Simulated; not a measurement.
# Bilayer T-MnO2: surface electronic structure

Wanted: the bands by layer, the work function or ionisation potential, and valence spectra of bilayer T-MnO2.

Method: DFT, PBEsol+U, plane-wave PAW, default files, scalar-relativistic.

Most raw output is cut from this account.

## Step 1: Starting point

The structure is hexagonal, space group P6_3/mmc (No. 194). The conventional cell has a = 2.855 Å, b = 2.855 Å, c = 10.222 Å, α = 90.00°, β = 90.00°, γ = 120.00°. Nearest to Mn lie 6 O at 1.90 Å. Nearest to O lie 3 Mn at 1.90 Å. Farther neighbours and most contacts between anions are not listed.

## Step 2: The crystal that the slab is cut from

The crystal itself, as given and without relaxation, is the reference for what the surface changes.

input.yaml

```yaml
crystal:
  lattice:
    - [2.8549554371, 0.0, 0.0]
    - [-1.4274777185, 2.4724639352, 0.0]
    - [0.0, 0.0, 10.2217427273]
  atoms:
    - { symbol: Mn, position: [0.0, 0.0, 0.5], spin: 4.0 }
    - { symbol: Mn, position: [0.0, 0.0, 0.0], spin: 4.0 }
    - { symbol: O, position: [0.6666666667, 0.3333333333, 0.40685645] }
    - { symbol: O, position: [0.6666666667, 0.3333333333, 0.09314355] }
    - { symbol: O, position: [0.3333333333, 0.6666666667, 0.59314355] }
    - { symbol: O, position: [0.3333333333, 0.6666666667, 0.90685645] }
magnetization:
  spin_polarized: true
kpoints:
  mp_grid: { grid: [12, 12, 4] }
scf:
  occupations: { method: fermi_dirac, width: 0.05 }
  n_extra_bands: 4
hamiltonian:
  xc: pbesol
  pseudopotentials: { kind: paw }
  hubbard: [{ species: Mn, l: d, u_eff: 3.9 }]
output:
  forces: true
  stress: true
```

Launch:

```bash
$ dft run input.yaml --threads 4 --pin off --max-ram 12288MiB --backend cpu --events-out ev --progress --plain --runs-dir out
```

Elapsed: 6.5 s, on 4 threads of Intel Xeon Platinum 8488C (Sapphire Rapids), shared host; peak memory 0.66 GiB.

This step gave:

```
free energy            : -9975.5956 eV
Fermi energy           : 6.696 eV
gap by band count      : 1.996 eV
magnetization          : 6.000 μB
absolute magnetization : 6.896 μB
site moments           : 2.756, 2.756, -0.09481, -0.09481, -0.09481, -0.09481 μB
symmetry operations    : 24
pressure               : 2.664 GPa
```

This run is spin-polarised, with a net moment of 6.00 μB a cell.

## Step 3: Relaxing the atoms

System of this step: MnO2. The cell holds 6 atoms: 4 O and 2 Mn. Its edges and angles: a = 2.855 Å, b = 2.855 Å, c = 22.015 Å, α = 90.0°, β = 90.0°, γ = 120.0°. It derives from MnO2. How the cell was made: sheets cut from a layered crystal; 2 sheets. Regions: L1, 1 atom (1 O); L2, 1 atom (1 Mn); L3, 1 atom (1 O); mid, 1 atom (1 O); rest, 2 atoms (1 Mn and 1 O). Vacuum lies along c.

The cut or typed positions aren't at rest, and spectra shift with geometry, so the relaxation comes first. A dispersion term is on, which sets the spacing of the sheets.

input.yaml

```yaml
crystal:
  lattice:
    - [2.854955437, 0.0, 0.0]
    - [-1.427477719, 2.472463935, 0.0]
    - [0.0, 0.0, 22.0150501733]
  atoms:
    - { symbol: O, position: [0.666666667, 0.333333333, 0.659323965] }
    - { symbol: Mn, position: [0.0, 0.0, 0.616076759], spin: 4.0 }
    - { symbol: O, position: [0.333333333, 0.666666667, 0.572829554] }
    - { symbol: O, position: [0.333333333, 0.666666667, 0.427170446] }
    - { symbol: Mn, position: [0.0, 0.0, 0.383923241], spin: 4.0 }
    - { symbol: O, position: [0.666666667, 0.333333333, 0.340676035] }
magnetization:
  spin_polarized: true
kpoints:
  mp_grid: { grid: [12, 12, 1] }
scf:
  occupations: { method: fermi_dirac, width: 0.05 }
  n_extra_bands: 8
hamiltonian:
  xc: pbesol
  pseudopotentials: { kind: paw }
  dispersion: d3bj
  hubbard: [{ species: Mn, l: d, u_eff: 3.9 }]
output:
  forces: true
  write_potential: true
  volumetric_format: []
relax:
  f_tol: 0.03
  max_steps: 45
```

Wall time 20 s (4 threads); peak memory 0.64 GiB.

Step by step:

| step | energy less that of the first step (eV) | largest force component (eV/Å) |
| --- | --- | --- |
| 1 | 0.0000 | 0.0748 |
| 2 | -0.0038 | 0.0256 |
| 2 | -0.0038 | 0.0256 |

Forces are held to the 12 operations that the run works with; a distortion that breaks them can't arise in this run.

The atoms that moved most (Å):

| atom | dx | dy | dz | length |
| --- | --- | --- | --- | --- |
| O4 | 0.000 | 0.000 | 0.105 | 0.105 |
| O3 | 0.000 | 0.000 | -0.105 | 0.105 |
| Mn2 | 0.000 | 0.000 | -0.103 | 0.103 |
| Mn5 | 0.000 | 0.000 | 0.103 | 0.103 |
| O6 | 0.000 | 0.000 | 0.100 | 0.100 |
| O1 | 0.000 | 0.000 | -0.100 | 0.100 |

The relaxed structure:

```xyz
6
Lattice="2.8550 0.0000 0.0000 -1.4275 2.4725 0.0000 0.0000 0.0000 22.0151" Properties=species:S:1:pos:R:3
O     1.4275    0.8242   14.4147
Mn    0.0000    0.0000   13.4602
O     0.0000    1.6483   12.5062
O     0.0000    1.6483    9.5088
Mn    0.0000    0.0000    8.5549
O     1.4275    0.8242    7.6004
```

Numbers from this step:

```yaml
free_energy: -9976.0644 eV
fermi_energy: -0.7807 eV
absolute_magnetization: 6.903 μB
site_moments: -0.09581, 2.758, -0.09564, -0.09564, 2.758, -0.09581 μB
symmetry_operations: 12
gap_on_the_k_mesh: 2.063 eV
ionisation_potential_upper_face: 8.323 eV
upper_vacuum_level_less_the_lowest_empty_level_kohn_sham_affinity: 6.26 eV
ionisation_potential_lower_face: 8.323 eV
```

The relaxation ends 0.6 meV an atom lower, with a largest force component of 0.026 eV/Å.

## Step 4: Bands by layer

This is the main run. States are solved along the surface zone's path and weighed by where they lie along the normal, since photoemission sees the top layers.

input.yaml

```yaml
crystal:
  lattice:
    - [2.8549554369, 3.0e-10, 0.0]
    - [-1.4274777187, 2.4724639349, 0.0]
    - [0.0, 0.0, 22.0150501733]
  atoms:
    - { symbol: O, position: [0.6666666667, 0.3333333333, 0.6547635174] }
    - { symbol: Mn, position: [0.0, 0.0, 0.6114083331], spin: 4.0 }
    - { symbol: O, position: [0.3333333333, 0.6666666667, 0.5680772318] }
    - { symbol: O, position: [0.3333333333, 0.6666666667, 0.4319227682] }
    - { symbol: Mn, position: [0.0, 0.0, 0.3885916669], spin: 4.0 }
    - { symbol: O, position: [0.6666666667, 0.3333333333, 0.3452364826] }
magnetization:
  spin_polarized: true
kpoints:
  mp_grid: { grid: [18, 18, 1] }
scf:
  occupations: { method: fermi_dirac, width: 0.05 }
  n_extra_bands: 8
hamiltonian:
  xc: pbesol
  pseudopotentials: { kind: paw }
  hubbard: [{ species: Mn, l: d, u_eff: 3.9 }]
output:
  forces: true
  write_potential: true
  volumetric_format: []
  efg: { contact_densities: true }
  dos:
    projected: true
    de: 0.05
    e_range: [-30, 12]
    method: { smearing: { sigma: 0.15, scheme: gaussian } }
  eigenstates:
    kpoints:
      - [0.33333333, 0.33333333, 0.0]
      - [0.31666667, 0.31666667, 0.0]
      - [0.3, 0.3, 0.0]
      - [0.28333333, 0.28333333, 0.0]
      - [0.26666667, 0.26666667, 0.0]
      - [0.25, 0.25, 0.0]
      # [... 40 more points ...]
      - [0.36666667, 0.26666667, 0.0]
      - [0.35, 0.3, 0.0]
    e_range: [-8.0, 4.0]
    unfold:
      supercell_matrix: [[1, 0, 0], [0, 1, 0], [0, 0, 1]]
      layers:
        axis: 3
        edges: [0.163542, 0.420614, 0.575277, 0.575377, 0.836457]
```

It took 22 s on 4 threads; peak memory 0.83 GiB.

This step gave:

* free energy: -9975.5902 eV
* Fermi energy: -0.7823 eV
* site moments: -0.09584, 2.759, -0.09568, -0.09568, 2.759, -0.09584 μB
* gap on the k-mesh: 2.029 eV
* zero of energy: valence-band maximum
* share of occupied states in no projected shell: 0.0061 of the occupied states in the window
* ionisation potential, upper face: 8.319 eV
* upper vacuum level less the lowest empty level (Kohn–Sham affinity): 6.290 eV
* ionisation potential, lower face: 8.319 eV

A(k,E), total, spin up over k along the path and E. Zero: valence-band maximum.

Ten even steps from '_' (0.0 eV⁻¹) to '@' (8.3 eV⁻¹), each cell a mean:
```
____________________________________________________________
____________________________________________________________
__________________..--++****--::....____..........__________
............::----++==::....====----------------====--......
************==----..__________..--::..::------------==******
__________________________________..::::..__________________
____________________________________________________________
____________________________________________________________
____________________________________________________________
______::------++**++++========++++++--::..__________________
::----::..::****++++**@@@@@@##**++**##++----..____..------::
++==----++++..__..--==::::::====..__..++**--==++****======++
....::==::__..::--..____________::------++##++--..________..
----::..------..________________________..::==++++::..------
..::----..__________________________________..::--%%%%++::..
@@##==--..__________..::--::..____________..------::==**%%@@
::--==----------==****++++++**##**::....--------------::::::
----========::----..____________::++####++++====------------
______..--==++--__________________::==**##**====--..________
________..====--==--..........--======::________..----..____
--------::....--****##########**++--__________________------
======--------::..::----------::::----::______________::--==
```
Columns: k along the path (Å⁻¹) from 0 to 3.47; rows upwards: E (eV) from -6.65 to 4.75.

A(k,E), total, spin dn over k along the path and E. Zero: valence-band maximum.

Ten even steps from '_' (0.0 eV⁻¹) to '@' (7.5 eV⁻¹), each cell a mean:
```
========++++++++++--::::::::::--========--::........::----==
**++++====++++==--::::::::::::::--==++++++============++++**
**##%%%%@@%%%%##**::..______..::============++++++++######**
......________..--**##########**====----==========--::......
________________________....________________________________
____________________________________________________________
____________________________________________________________
____________________________________________________________
____________________________________________________________
____________..::::..__________....::..______________________
______..----::::::--++@@@@@@**==::::::----..________________
__..----..______::++##------**++==::____..----------::..____
**++--..____..==----__________--::::--==--::::::::----++****
##**++++++**==--::______________::::..::==**######==----**##
__..::--------..__________________::----::........++##--..__
____..--======--..______________..::::--==========::::--..__
====--....::++**##################****++==========::....====
@@##**####**======++****++****++====--::....______::--==**@@
....::..____________________________..::--::______..--==::..
__________________________________________..--------..______
____________________________________________________________
____________________________________________________________
```
Columns: k along the path (Å⁻¹) from 0 to 3.47; rows upwards: E (eV) from -6.65 to 4.75.

A(k,E), top over k along the path and E. Zero: valence-band maximum.

Ten even steps from '_' (0.06 eV⁻¹) to '@' (5.44 eV⁻¹), each cell a mean:
```
::::::::----------..............::--::::::....____......::::
==------------::::..............::::----------::::::::----==
====++++++++++++==::::--====::------------============++====
............::--==####**++**##**================++++--::....
============--::::..__________..::......::::::::::::::======
__________________________________......____________________
____________________________________________________________
____________________________________________________________
____________________________________________________________
______....::----====--::::::::--==--::..____________________
..::::..::--========**@@@@@@##++====++==--::..____....::::..
------------..__..==++--::--++==::....--==--==++++++==------
--------..__..----::__________..::----====++==--::..::::----
++====--==++--::..______________....__..::==******==::--==++
....----::......__________________........__..::--##%%==::..
**++------::::....__....::::..__........::--======::--**++**
--====::::--==++**%%%%%%####%%%%##++==--====--====--::::----
****++****++======----------------++**++==----::::--====++**
__......::----::__________________..--++**++----::..::::..__
________..::::::::::..______..::::::::..__..::::::--::______
::::::::..__..::======++++++++==--..__________________::::::
::::::::::::::........::::::::....::::..______________..::::
```
Columns: k along the path (Å⁻¹) from 0 to 3.47; rows upwards: E (eV) from -6.65 to 4.75.

A(k,E), middle over k along the path and E. Zero: valence-band maximum.

Ten even steps from '0' (0.03 eV⁻¹) to '9' (5.22 eV⁻¹), each cell a mean:
```
000000000000000000000000000000
000000000000000000000000000000
000000000012221100000000000000
000000011221012211111111111000
111111111000000010000000001111
000000000000000000000000000000
000000000000000000000000000000
000000000000000000000000000000
000000000000000000000000000000
000112233322222333210000000000
111122444469996544433210011111
112222001453235421123234443221
332210133200000122333432111233
543233321000000011012345531345
011221100000000001111000145310
222222110000000001111122212322
233212333333333343322233321122
554444222222222222332221122345
001111110000000000133211111210
000001100000000001100011221000
111100001111111110000000000011
111000000001110000000000000011
```
Columns: k along the path (Å⁻¹) from 0 to 3.47; rows upwards: E (eV) from -6.65 to 4.75.

Peaks of A(k,E) at the labelled points: for each region the eleven nearest the zero at most, each over 6 % of that point's highest, and the highest may be left out; weight and spread sum the levels within three half widths or 0.3 eV, so near peaks share levels. Peaks of the spectral function, the first 40 of 96 rows:

| point | weight on | E (eV) | A (1/eV) | weight near the peak | rms spread of levels (eV) |
| --- | --- | --- | --- | --- | --- |
| K | total | -6.19 | 12.51 | 4 | 0.017 |
| K | total | -4.39 | 16.63 | 6 | 0.05 |
| K | total | -4.05 | 7.885 | 4 | 0.153 |
| K | total | -3.31 | 11.95 | 6 | 0.104 |
| K | total | -2.09 | 15.34 | 7 | 0.084 |
| K | total | -1.03 | 8.873 | 4 | 0.098 |
| K | total | 2.53 | 10.11 | 4 | 0.056 |
| K | total | 3.31 | 7.024 | 2 | 0.011 |
| K | total | 3.81 | 11.97 | 4 | 0.034 |
| K | top | -6.19 | 5.274 | 1.685 | 0.016 |
| K | top | -4.39 | 6.038 | 2.159 | 0.049 |
| K | top | -4.05 | 2.756 | 1.407 | 0.154 |
| K | top | -3.45 | 4.513 | 2.562 | 0.105 |
| K | top | -3.31 | 4.996 | 2.562 | 0.105 |
| K | top | -2.07 | 5.187 | 2.467 | 0.086 |
| K | top | -1.03 | 3.745 | 1.604 | 0.091 |
| K | top | 2.53 | 4.241 | 1.685 | 0.056 |
| K | top | 3.31 | 3.283 | 0.937 | 0.011 |
| K | top | 3.81 | 5.711 | 1.906 | 0.034 |
| K | middle | -4.39 | 4.867 | 1.796 | 0.053 |
| K | middle | -4.05 | 2.531 | 1.266 | 0.149 |
| K | middle | -3.31 | 2.061 | 0.923 | 0.095 |
| K | middle | -2.13 | 5.532 | 2.171 | 0.063 |
| K | middle | -1.75 | 2.221 | 0.631 | 0.086 |
| K | middle | -1.15 | 1.456 | 0.827 | 0.119 |
| K | middle | -1.03 | 1.452 | 0.827 | 0.119 |
| K | middle | -0.91 | 1.468 | 0.827 | 0.119 |
| K | middle | 2.53 | 1.747 | 0.679 | 0.052 |
| K | middle | 3.31 | 0.525 | 0.145 | 0.011 |
| K | middle | 3.81 | 0.611 | 0.209 | 0.044 |
| Γ | total | -6.47 | 4.35 | 2 | 0.09 |
| Γ | total | -6.31 | 4.598 | 2 | 0.09 |
| Γ | total | -5.85 | 13.02 | 4 | 0.002 |
| Γ | total | -4.05 | 14.95 | 6 | 0.1 |
| Γ | total | -3.59 | 13.71 | 4 | 0.001 |
| Γ | total | -1.25 | 6.851 | 2 | 0.031 |
| Γ | total | -0.69 | 21.89 | 11 | 0.095 |
| Γ | total | -0.55 | 21.1 | 12 | 0.139 |
| Γ | total | 2.89 | 13.28 | 4 | 0.001 |
| Γ | total | 3.37 | 13.19 | 4 | 0.01 |

The DOS has structure finer than the step of the table below, so its rows give means over 1 eV, whole bins alone (the curve runs from -20.5 to 7.07 eV). Peaks (eV: height): total -16.8: 10.8, -3.9: 8.08, -2.1: 6.57, 3.2: 7.31; O 2p -3.9: 4.59, -3.4: 3.44, -2.1: 4.91, -0.6: 5.31; Mn 3d -4.4: 3.51, 3.2: 5.05, 3.7: 5.80, 4.9: 3.94; O 2s -16.8: 9.66; Mn 4p* -4.0: 0.0830, -2.1: 0.0888, -1.2: 0.0877, 4.9: 0.0682.

* holds the states left over by the projection beside any projected weight of its own. The DOS by E, zero at the valence-band maximum; means over each step; values in states/eV/cell:

| E (eV) | total | O 2p | Mn 3d | O 2s | Mn 4p* | Mn 4s |
| --- | --- | --- | --- | --- | --- | --- |
| -20 | 0 | 0 | 0 | 0 | 0 | 0 |
| -19 | 0.223 | 0.00676 | 0.00266 | 0.141 | 3.8e-4 | 0.0724 |
| -18 | 1.53 | 0.0491 | 0.0249 | 1.12 | 0.0102 | 0.323 |
| -17 | 5.92 | 0.0813 | 0.451 | 5.22 | 0.0334 | 0.116 |
| -16 | 0.328 | 5.4e-4 | 0.0154 | 0.309 | 0.00156 | 8.8e-5 |
| -15 | 0 | 0 | 0 | 0 | 0 | 0 |
| -14 | 0 | 0 | 0 | 0 | 0 | 0 |
| -13 | 0 | 0 | 0 | 0 | 0 | 0 |
| -12 | 0 | 0 | 0 | 0 | 0 | 0 |
| -11 | 0 | 0 | 0 | 0 | 0 | 0 |
| -10 | 0 | 0 | 0 | 0 | 0 | 0 |
| -9 | 0 | 0 | 0 | 0 | 0 | 0 |
| -8 | 0.00106 | 4.0e-4 | 6.2e-4 | 1.3e-5 | 3.9e-6 | 3.0e-5 |
| -7 | 1.07 | 0.380 | 0.652 | 0.0141 | 0.00631 | 0.0155 |
| -6 | 2.17 | 0.754 | 1.36 | 0.0326 | 0.0133 | 0.00941 |
| -5 | 3.86 | 1.88 | 1.84 | 0.0435 | 0.0243 | 0.0726 |
| -4 | 6.93 | 3.88 | 2.76 | 0.137 | 0.0687 | 0.0778 |
| -3 | 3.56 | 2.25 | 1.16 | 0.0686 | 0.0348 | 0.0457 |
| -2 | 5.07 | 3.73 | 1.09 | 0.113 | 0.0652 | 0.0662 |
| -1 | 5.49 | 4.55 | 0.772 | 0.0733 | 0.0753 | 0.0153 |
| 0 | 1.86 | 1.63 | 0.203 | 0.0114 | 0.0200 | 0.00173 |
| 1 | 0 | 0 | 0 | 0 | 0 | 0 |
| 2 | 1.24 | 0.615 | 0.547 | 0.0601 | 0.0172 | 0.00113 |
| 3 | 5.17 | 1.74 | 3.30 | 0.0741 | 0.0427 | 0.0144 |
| 4 | 3.81 | 0.469 | 3.29 | 0.0194 | 0.0228 | 0.00992 |
| 5 | 3.76 | 1.18 | 2.41 | 0.117 | 0.0396 | 0.00337 |
| 6 | 0.0257 | 0.00982 | 0.0157 | 3.0e-5 | 1.2e-4 | 2.5e-6 |

(Continued in part 2 of 3.)

[Logs are printed without paths, hosts, clocks, repeated set-up lines and the standing remarks that a program may print on its own settings, such as how far it seeks lower states.]

[Hosts, paths, dates, database ids (printed as entryN), source tags and the programs' standing remarks are cut or masked in the printed files.]

[Maps of the electrostatic potential energy from the program leave out the sawtooth potential of an applied field or a dipole correction, so their vacuum need not be flat; work functions include it.]
